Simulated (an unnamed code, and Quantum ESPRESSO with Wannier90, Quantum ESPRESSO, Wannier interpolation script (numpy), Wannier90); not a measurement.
## VAu4 in the unnamed code and in Quantum ESPRESSO with Wannier90

The same cell of VAu4 goes through two programs. Which numbers are robust?

Method: PBE, plane waves, spinors with spin–orbit coupling; Wannier interpolation, in the unnamed code, and Quantum ESPRESSO with Wannier90.

**1. Set-up**

It takes space group I4/m (No. 87, tetragonal). Conventional cell: a = 6.491 Å, b = 6.491 Å, c = 4.030 Å, α = 90.00°, β = 90.00°, γ = 90.00°. V has 12 Au at 2.86 to 2.90 Å nearest. Au has 9 Au at 2.83 to 2.98 Å and 3 V at 2.86 to 2.90 Å nearest. Farther neighbours are not listed.

The cell is taken from the Materials Project. The cell comes from a database of computed structures and need not be a phase that has been made.

**2. Self-consistent run, the unnamed code**

Without spin–orbit coupling the anomalous Hall conductivity of a collinear magnet vanishes, so the run uses two-component states. It also sets the energy scale for the windows of the Wannier step. With the coupling on, the direction of the moments lowers the symmetry and decides which components may be finite. A path through the zone is solved too, as a test for the model.

Starting order: parallel moments, majority spin along (1.00, 0.00, 0.00).

input.yaml reads:

```yaml
crystal:
  lattice:
    - [-3.2455251747, 3.2455251747, 2.01502802]
    - [3.2455251747, -3.2455251747, 2.01502802]
    - [3.2455251747, 3.2455251747, -2.01502802]
  atoms:
    - { symbol: V, position: [0.0, 0.0, 0.0], spin: 1.5, spin_axis: [1.0, 0.0, 0.0] }
    - { symbol: Au, position: [0.60341642, 0.20474355, 0.80815997] }
    - { symbol: Au, position: [0.39658358, 0.79525645, 0.19184003] }
    - { symbol: Au, position: [0.20474355, 0.39658358, 0.60132713] }
    - { symbol: Au, position: [0.79525645, 0.60341642, 0.39867287] }
kpoints:
  mp_grid: { grid: [6, 6, 6] }
  band_path:
    path:
      - [0.0, 0.0, 0.0]
      - [-0.5, 0.5, 0.0]
      - [-0.5, 0.5, 0.5]
      - [0.0, 0.0, 0.0]
      - [-0.3463678619, -0.3463678619, 0.3463678619]
      - [-0.6536321381, 0.3463678619, 0.6536321381]
    npoints: 15
scf:
  occupations: { method: fermi_dirac, width: 0.05 }
  n_extra_bands: 43
  max_iter: 120
hamiltonian:
  xc: pbe
  pseudopotentials: { kind: nc_fr }
magnetization:
  noncollinear: true
  spin_orbit: true
basis:
  ecutwfc: 910.0
output:
  write_bands: true
  eigenvalues: true
checkpoint:
  write: ck
```

On the command line:

```bash
> dft run input.yaml --threads 8 --pin off --max-ram 16384MiB --backend cpu --events-out ev --progress --plain --runs-dir out
```

Numbers of over 12 decimals in the logs are rounded to 6 here.

The program printed:

```text
Warning: basis.ecutwfc = 910 eV is below the records' recommended 1142.878222 eV, and the density's cutoff is lower with it unless basis.ecutrho_ratio is high enough to keep the records' density cutoff: compare with a run at a higher cutoff
scf.n_extra_bands = 43 over 89 filled bands (N_el = 89.0): the run solves 132 bands
Engine: dft, x86_64-unknown-linux-gnu
Pseudopotentials: kind: nc_fr
[...]
k-point 0: bands = [... 85 lower, 18.9534, 19.5502, 19.5794, 20.1048, 20.8812, 20.8834, 21.0417, 21.1400, ... 39 higher]
  k-point 1: bands = [... 85 lower, 18.9558, 19.4974, 19.5565, 19.6808, 20.1011, 20.7871, 20.8930, 21.0002, ... 39 higher]
  k-point 2: bands = [... 85 lower, 18.9796, 19.3923, 19.5203, 19.5532, 19.8117, 20.5857, 20.7088, 20.8460, ... 39 higher]
  k-point 67: bands = [... 85 lower, 17.7585, 17.8480, 17.8481, 19.4794, 19.6977, 19.7822, 19.8124, 19.9573, ... 39 higher]
[key lines of the parts left out:]
SCF converged after 17 iterations
Magnetization: |M| = 1.9647 μB,  M = (+1.9647, -0.0013, +0.0000) μB
Free energy (F): -18085.332563 eV
Fermi energy:    19.494235 eV
```

Wall time 4.8 min (8 threads of Intel Xeon at 2.70GHz, shared host); peak memory 5 GiB; 36 min of CPU time.

Numbers from this step:

| Item | Value |
| --- | --- |
| Fermi energy | 19.49 eV |
| magnetization | 1.965 μB |

The run ends ferromagnetic, in the typed pattern.

The cutoff lies under the one recommended for these potentials, to save time; total energies need not be converged at it.

**3. Overlaps and projections**

The dense sums are done on a tight-binding model made from this coarse mesh. The frozen window covers the Fermi energy, where the model has to be best; the outer window reaches high to give the trial orbitals states to project on.

Trial orbitals: V 4s, V 4p, V 3d, Au 6s, Au 6p and Au 5d (90 spinor functions). The windows are counted from the Fermi energy of the run before: outer to 37.7 eV above it, frozen to 3.0 eV.

input.yaml, the sections that differ from step 2:

```yaml
kpoints:
  mp_grid: { grid: [6, 6, 6] }
checkpoint:
  read: ck
  post_process_only: true
output:
  wannier:
    kmesh: [4, 4, 4]
    projections:
      - { species: V, l: s, shell: 4 }
      - { species: V, l: p, shell: 4 }
      - { species: V, l: d, shell: 3 }
      - { species: Au, l: s, shell: 6 }
      - { species: Au, l: p, shell: 6 }
      - { species: Au, l: d, shell: 5 }
    seedname: w
    disentanglement:
      window: [9.74, 57.15]
      frozen_window: [9.74, 22.49]
      conv_tol: 1.0e-07
      mix: 1.0
    minimise: true
    conv_tol: 1.0e-05
    max_iter: 1500
    write_tb: true
    ahc: { kmesh: [12, 12, 12], sigma_tolerance_s_per_cm: 50.0 }
# crystal, scf, hamiltonian, magnetization, basis: as in step 2
```

The program printed:

```text
[...]
V: the file doesn't list 4p, so it is added from the neutral free atom
Au: the file doesn't list 6p, so it is added from the neutral free atom
[...]
Crystal: 5 atoms, lattice volume = 84.901 Å³
Basis set: ecut = 910 eV, 5297 PW (Γ)
Bands: 132, of which v1, the nominal top of the filled ones, is band 89 counted from 1 (88 counted from 0)
Symmetry: 2 space group operations + 2 with time reversal
[...]
WARN: <dir> 690 periodic images of 690 elements of H(R) lie 4.88e-4 to 1.95e-3 Å beyond their element's nearest image, near the 9.77e-4 Å window within which an element is shared among its images; whether they share it moves the interpolated H(k) by 5.9e-3 eV (Frobenius norm, root mean square over the Brillouin zone); at the model's own mesh points H(k) does not change
[key lines of the parts left out:]
Magnetization: |M| = 1.9647 μB,  M = (+1.9647, -0.0013, -0.0000) μB
Free energy (F): -18085.332563 eV
Fermi energy:    19.494235 eV
```

It took 11 min on 8 threads; peak memory 7.9 GiB.

Read from the output:

- gauge-invariant spread: 70.62 Å²
- total spread: 88.71 Å²
- line searches of the spread: 111
- subspace iterations: 124
- mean miss of frozen states between mesh points: 0.002926 eV

The run warns that some states missed the solver's threshold; the test on the path below shows whether that reached the model.

**4. Sums over the zone**

The Berry curvature peaks sharply where spin–orbit coupling splits states near the Fermi energy, so the sum is repeated on finer meshes, and a temperature smooths the occupation step.

A script picks the subspace from the projections, lowers the spread by a short descent, and takes spin and orbital operators from the orthonormalised projections. Pairs of states closer than 0.02 eV are damped in the spin and orbital sums (the key broadening serves the optics alone). Meshes are rounded to multiples of the Wannier mesh, and the results are averaged over the point group, which imposes its zeros and equalities. The tops of the windows are set anew from the energies on the Wannier mesh. Vectors are given as (σ_yz, σ_zx, σ_xy). The axis is that of the majority spin, which the programs print as a positive magnetization (up less down electrons); the magnetic moment of electrons points against their spin, so papers that count along it give the other sign.

berry.in reads:

```
seed = w
model = projections
fermi_energy = 19.49424
temperature = 300
threads = 8
electrons = 49
moments = 1.697 -0.001 0.000  0.001 -0.000 0.000  0.001 -0.000 0.000  0.001 0.000 -0.000  0.001 0.000 -0.000
meshes = 12 12 12  24 24 24  32 32 32
reduce_mesh = true
outer_window = 9.74 57.07
frozen_window = 9.74 22.49
subspace_iterations = 15
spread_steps = 150
start = atomic
broadening = 0.1
plane = -0.5 -0.5 -0.0  1 0 0  0 1 0
plane_points = 61
node_window = 0.2
node_mesh = 10
tight_binding_limit = true
bands_file = bands.tsv
path = 0 0 0  -0.5 0.5 0  -0.5 0.5 0.5  0 0 0  -0.34636786 -0.34636786 0.34636786  -0.65363214 0.34636786 0.65363214
check_window = 1.5
```

On the command line:

```bash
> python berry.py berry.in
```

The program printed:

```text
Wannier interpolation of Berry-phase quantities

 bands 214, functions 90, k-points 64 (4 4 4), neighbours 12
 states in the outer window: 167 to 173; frozen: 56 to 60
 subspace: Omega_I = 70.7671 A^2 after 15 iterations; least singular value of the projections 7.32e-02; spread descent 150 steps; share on the trial orbitals 0.9887
 total spread 89.1433 A^2
   n      centre (A)                     spread (A^2)
   1    0.6102    0.3823   -0.0129     1.2272
   2   -0.6720    0.1717    0.0116     1.1450
   3    0.0119    0.0053    0.6990     1.1327
   4   -0.0133    0.0108   -0.6881     1.1509
   5   -0.6822    0.2726    0.0069     1.1710
   6    0.6925   -0.1292   -0.0224     1.1610
[...]
sums are averaged over 4 operations of the point group (2 with time reversal)
 Fermi level of the model for 49 electrons at 300 K: 19.5024 eV (+8 meV from the typed one)

 bands on the path within 1.5 eV of the Fermi level: miss against the run's own, r.m.s. 5.8 meV, largest 42 meV (1395 levels)
 model ready after 366 s

 anomalous Hall conductivity at the Fermi level (S/cm)
   mesh            T = 0: yz          zx          xy    |  T: yz          zx          xy       seconds   points summed
   12   12   12       -510.7      -327.8         0.0  |      -715.7      -225.5         0.0      13.9      1728
   24   24   24        -52.3         1.1         0.0  |      -691.7      -126.4         0.0      35.0      4352
   32   32   32       -604.8      -213.3         0.0  |      -767.1      -195.6         0.0      67.7      9600
 mesh 12 12 12: spin Hall z:xy x:yz y:zx     481.2     648.6     704.8; orbital     801.9     191.2     971.4; Nernst   2.713   0.061   0.000
 mesh 24 24 24: spin Hall z:xy x:yz y:zx     461.0     629.1     753.8; orbital     777.3     124.1     946.1; Nernst   4.104   0.050   0.000
 mesh 32 32 32: spin Hall z:xy x:yz y:zx     496.3     650.1     741.7; orbital     790.0     142.9     949.3; Nernst   2.871   0.093   0.000
 without the off-diagonal position elements, mesh 24 24 24, at T:      -695.4      -128.7         0.0
 largest part removed by the averaging on the shifted mesh 12 12 12 (noise of model and mesh): ahc 27, shc 125, ohc 134

 at the Fermi level, T = 300 K: states below 48.999, density of states 4.127 /eV a cell
 anomalous Nernst conductivity yz zx xy (A/(m K)):     2.871     0.093     0.000
 plasma energies xx yy zz (eV):    2.927    2.903    3.260
 spin moment of the model (muB):    1.977   -0.002    0.000
 orbital moment about the atoms (muB):   0.0002   0.0031   0.0000
 spin Hall conductivity ((hbar/e) S/cm); rows current, columns field
   x         0.0        0.0     -181.9
             0.0        0.0      650.1
            62.2     -543.8        0.0
   y         0.0        0.0     -603.1
             0.0        0.0      392.2
           741.7     -208.0        0.0
   z      -280.8      496.3        0.0
          -522.8     -247.1        0.0
             0.0        0.0       74.9
 orbital (atom-centred) Hall conductivity ((hbar/e) S/cm); rows current, columns field
   x         0.0        0.0      215.5
             0.0        0.0      142.9
           360.4     -822.6        0.0
   y         0.0        0.0      -58.5
             0.0        0.0      349.3
           949.3      115.5        0.0
   z      -169.0      790.0        0.0
          -676.0     -243.6        0.0
             0.0        0.0     -585.5
[...]
curvature map on 61 x 61 points: largest |Omega| x y z (A^2)     5973.2     4918.9     4625.1

 touching points of neighbouring bands within 0.2 eV: 40 found (103 s; the search isn't exhaustive)
    k (fractional)              lower band  E-EF (eV)  Chern number
  -0.2671  -0.1009  -0.2983       50       0.132       +1
   0.0871   0.1281   0.4136       49       0.144 line or unresolved
   0.2230   0.1017   0.4385       50       0.126       +1
   0.2191   0.2411   0.3336       50       0.154       -1
   0.4182   0.4782  -0.3932       49       0.017       -1
   0.0225  -0.3110  -0.4201       50       0.127       -1
  -0.1891  -0.0651   0.4803       49       0.088       -1
  -0.4004   0.3999   0.4032       49      -0.051       -1
   0.1321  -0.4356  -0.0491       49      -0.180 line or unresolved
  -0.1447   0.1462   0.0269       48       0.151 line or unresolved
   0.1295   0.0863   0.3707       49       0.144 line or unresolved
  -0.1003  -0.1157  -0.4002       49       0.145 line or unresolved
  -0.1153  -0.1006  -0.3850       49       0.145 line or unresolved
   0.0632  -0.4020   0.2172       49      -0.122       +1
   0.3093  -0.0198   0.2901       50       0.127       -1
  -0.0992  -0.2680  -0.3326       50       0.132       -1
   0.3308   0.4617  -0.2953       51       0.117       -1
  -0.3503   0.1252  -0.1541       49      -0.098       -1
   0.4244   0.4416  -0.4063       50       0.049 line or unresolved
  -0.2182  -0.2409  -0.3336       50       0.154       +1
  -0.3099   0.0204  -0.2909       50       0.127       +1
   0.4782   0.2310  -0.4194       49      -0.068       +1
   0.1458  -0.1452  -0.0278       48       0.151 line or unresolved
   0.1358  -0.0450   0.4994       48       0.075       +1
   0.0638   0.1881   0.2267       49       0.089 line or unresolved
  -0.4349   0.1327   0.3522       49      -0.178 line or unresolved
  -0.1277   0.4383   0.0424       49      -0.189 line or unresolved
   0.1878   0.0645  -0.4787       49       0.088       +1
   0.1265  -0.3506   0.3750       49      -0.097       +1
  -0.2791   0.1022   0.3988       49       0.012       -1
   0.2322   0.4740  -0.2847       49      -0.069       -1
  -0.0442   0.1351   0.4088       48       0.074       -1
   0.2398   0.4626   0.1994       50       0.141       +1
   0.3317  -0.1210  -0.0550       48      -0.071 line or unresolved
  -0.2410  -0.2172  -0.2071       50       0.152       -1
  -0.4777  -0.4193  -0.4956       49       0.019 line or unresolved
   0.4395  -0.1279  -0.3526       49      -0.189 line or unresolved
  -0.3551   0.3579  -0.3307       49      -0.096 line or unresolved
  -0.2309  -0.4772   0.2901       49      -0.069       +1
  -0.1361   0.0440  -0.4996       48       0.075       -1

 done after 674 s
```

It took 11 min on 8 threads; peak memory 2.5 GiB; 27 min of CPU time.

The model follows the run's bands within 1.5 eV of the Fermi energy to 5.8 meV r.m.s. and 42 meV at worst, inside the 50 and 400 meV that were set as limits.

On the meshes from coarse to fine the Hall conductivity along the spin axis at 300 K reads -716, -692 and -767 S/cm. The last step changes it by about 10 %.

On the meshes from coarse to fine the spin Hall component x:yz at 300 K reads 649, 629 and 650 (hbar/e) S/cm. The last step changes it by about 3 %.

T = 300 K, mesh [32, 32, 32]. Table of anomalous Hall conductivity by shift of the Fermi energy, zero at the neutral filling:

| shift of the Fermi energy (eV) | yz (S/cm) | zx (S/cm) |
| --- | --- | --- |
| -1.50 | 445 | 117 |
| -1.40 | 427 | 54.8 |
| -1.30 | 310 | 11.1 |
| -1.20 | 243 | 62.1 |
| -1.10 | 164 | 110 |
| -1.00 | 99 | 78.2 |
| -0.90 | 253 | -90.3 |
| -0.80 | 273 | -148 |
| -0.65 | 156 | 351 |
| -0.55 | -90.6 | 263 |
| -0.45 | -453 | 417 |
| -0.35 | -455 | -42.4 |
| -0.25 | -402 | -320 |
| -0.15 | -341 | -262 |
| -0.05 | -700 | -213 |
| 0.00 | -767 | -196 |
| 0.05 | -1095 | -220 |
| 0.15 | -1153 | -170 |
| 0.25 | -435 | -24.5 |
| 0.35 | -397 | 31.4 |
| 0.45 | -303 | 333 |
| 0.55 | -183 | 223 |
| 0.65 | 39.9 | 68.9 |
| 0.80 | 152 | 17.2 |
| 0.90 | 354 | -74.5 |
| 1.00 | 429 | -138 |
| 1.10 | 228 | -146 |
| 1.20 | 322 | -252 |
| 1.30 | 693 | -462 |
| 1.40 | 550 | -396 |
| 1.50 | 146 | -75.5 |

T = 300 K, mesh [32, 32, 32]. Spin Hall conductivity, x:yz against shift of the Fermi energy, zero at the neutral filling:

| shift of the Fermi energy (eV) | spin Hall conductivity, x:yz ((hbar/e) S/cm) |
| --- | --- |
| -1.50 | 579 |
| -1.40 | 534 |
| -1.35 | 510 |
| -1.25 | 471 |
| -1.20 | 464 |
| -1.10 | 463 |
| -1.00 | 446 |
| -0.95 | 407 |
| -0.85 | 343 |
| -0.75 | 283 |
| -0.70 | 264 |
| -0.60 | 245 |
| -0.55 | 252 |
| -0.45 | 251 |
| -0.35 | 332 |
| -0.30 | 426 |
| -0.20 | 505 |
| -0.10 | 578 |
| -0.05 | 614 |
| 0.00 | 650 |
| 0.05 | 754 |
| 0.10 | 808 |
| 0.20 | 444 |
| 0.30 | 169 |
| 0.35 | 233 |
| 0.45 | 319 |
| 0.55 | 259 |
| 0.60 | 212 |
| 0.70 | 171 |
| 0.75 | 165 |
| 0.85 | 123 |
| 0.95 | 147 |
| 1.00 | 181 |
| 1.10 | 188 |
| 1.20 | 271 |
| 1.25 | 323 |
| 1.35 | 368 |
| 1.40 | 445 |
| 1.50 | 429 |

**5. SCF on spinors, Quantum ESPRESSO**

The second program starts from the same cell and the same pattern of moments (typed as fractions of the valence charge, somewhat larger).

Starting order: parallel moments, majority spin along (1.00, 0.00, 0.00).

scf.in reads:

```
&control
  calculation = 'scf', prefix = 'w', outdir = './tmp', pseudo_dir = './pseudo'
/
&system
  ibrav = 0, nat = 5, ntyp = 2
  ecutwfc = 71
  occupations = 'smearing', smearing = 'fd', degauss = 0.003675
  nbnd = 133
  noncolin = .true., lspinorb = .true.
  starting_magnetization(1) = 0.173, angle1(1) = 90.0000, angle2(1) = 0.0000
/
&electrons
  conv_thr = 1e-09, mixing_beta = 0.4, mixing_mode = 'plain', electron_maxstep = 100
/
CELL_PARAMETERS angstrom
 -3.24552517 3.24552517 2.01502802
 3.24552517 -3.24552517 2.01502802
 3.24552517 3.24552517 -2.01502802
ATOMIC_SPECIES
 V 1.0 V.upf
 Au 1.0 Au.upf
ATOMIC_POSITIONS crystal
 V 0.00000000 0.00000000 0.00000000
 Au 0.60341642 0.20474355 0.80815997
 Au 0.39658358 0.79525645 0.19184003
 Au 0.20474355 0.39658358 0.60132713
 Au 0.79525645 0.60341642 0.39867287
K_POINTS automatic
 6 6 6 0 0 0
```

On the command line:

```bash
> OMP_NUM_THREADS=1 mpirun -n 8 pw.x -nk 8 -in scf.in > scf.out
```

The program printed:

```text
[excerpt: banner, timings and solver notes left out]
Program PWSCF v.7.5 starts
     bravais-lattice index     =            0
     lattice parameter (alat)  =       9.4726  a.u.
     unit-cell volume          =     572.9380 (a.u.)^3
     number of atoms/cell      =            5
     number of atomic types    =            2
     number of electrons       =        89.00
     number of Kohn-Sham states=          133
[...]
Called by *egterg:
     Called by h_psi:
     General routines
     Parallel routines
=------------------------------------------------------------------------------=
   JOB DONE.
=------------------------------------------------------------------------------=
=------------------------------------------------------------------------------=
   JOB DONE.
=------------------------------------------------------------------------------=
[key lines of the parts left out:]
total magnetization       =     1.97     0.00     0.00 Bohr mag/cell
!    total energy              =   -1329.24802625 Ry
the Fermi energy is    19.4944 ev
convergence has been achieved in  20 iterations
```

Numbers from this step:

- Fermi energy: 19.49 eV
- magnetization: 1.97, 0, 0 μB
- absolute magnetization: 2.27 μB

The run ends ferromagnetic, in the typed pattern.

**6. Non-self-consistent run**

This interface needs every point of a uniform mesh, without symmetry, and many empty states for the outer window.

nscf.in reads:

```
&control
  calculation = 'nscf', prefix = 'w', outdir = './tmp', pseudo_dir = './pseudo', verbosity = 'low'
/
&system
  ibrav = 0, nat = 5, ntyp = 2
  ecutwfc = 71
  occupations = 'smearing', smearing = 'fd', degauss = 0.003675
  nbnd = 222
  noncolin = .true., lspinorb = .true.
  starting_magnetization(1) = 0.173, angle1(1) = 90.0000, angle2(1) = 0.0000
  nosym = .true., noinv = .true.
/
&electrons
  conv_thr = 1e-09, mixing_beta = 0.4, mixing_mode = 'plain', electron_maxstep = 100, diago_full_acc = .true.
/
CELL_PARAMETERS angstrom
 -3.24552517 3.24552517 2.01502802
 3.24552517 -3.24552517 2.01502802
 3.24552517 3.24552517 -2.01502802
ATOMIC_SPECIES
 V 1.0 V.upf
 Au 1.0 Au.upf
ATOMIC_POSITIONS crystal
 V 0.00000000 0.00000000 0.00000000
 Au 0.60341642 0.20474355 0.80815997
 Au 0.39658358 0.79525645 0.19184003
 Au 0.20474355 0.39658358 0.60132713
 Au 0.79525645 0.60341642 0.39867287
K_POINTS crystal
64
 0.0000000000 0.0000000000 0.0000000000 0.01562500
 0.0000000000 0.0000000000 0.2500000000 0.01562500
 0.0000000000 0.0000000000 0.5000000000 0.01562500
 ... (the rest of the uniform mesh)
```

On the command line:

```bash
> OMP_NUM_THREADS=1 mpirun -n 8 pw.x -nk 8 -in nscf.in > nscf.out
```

The program printed:

```text
[excerpt: banner, timings and solver notes left out]
[banner, memory and clock lines left out]
     bravais-lattice index     =            0
     lattice parameter (alat)  =       9.4726  a.u.
     unit-cell volume          =     572.9380 (a.u.)^3
     number of atoms/cell      =            5
     number of atomic types    =            2
     number of electrons       =        89.00
     number of Kohn-Sham states=          222
     kinetic-energy cutoff     =      71.0000  Ry
     charge density cutoff     =     284.0000  Ry
[...]
51.4670  51.4682  51.6768  51.6805  52.2666  52.4366  52.9301  53.0361
    53.4175  53.5377  54.1908  54.1910  54.4211  54.4221  54.7454  54.9339
    55.2457  55.3577  55.4134  55.4447  55.7461  55.7878  56.4085  56.5993
    58.2461  58.4351  59.3748  59.4512  59.5415  59.5774  59.5776  59.6143
    59.6724  59.6839  60.2707  60.4944  60.7737  60.7746
     the Fermi energy is    19.5122 ev
     (compare with:    19.4944 eV, computed in scf)
     XML data file, pseudopotentials, collected wavefunctions
```

Hardware: 8 MPI ranks.

[end of part 1 of 2]

[Logs and program files are shortened in this print: banners, set-up blocks, solver, clock and traceback lines can be left out without a mark of their own.]

[Logs are printed without paths, hosts, clocks, repeated set-up lines and the standing remarks that a program may print on its own settings, such as how far it seeks lower states.]

[Hosts, paths, dates, database ids (printed as entryN), source tags and the programs' standing remarks are cut or masked in the printed files.]

[Where a cell is said to come from a database of computed structures, the database is the Materials Project.]

[Lattice constants of own cells that a recipe calls measured were typed without a cited source.]
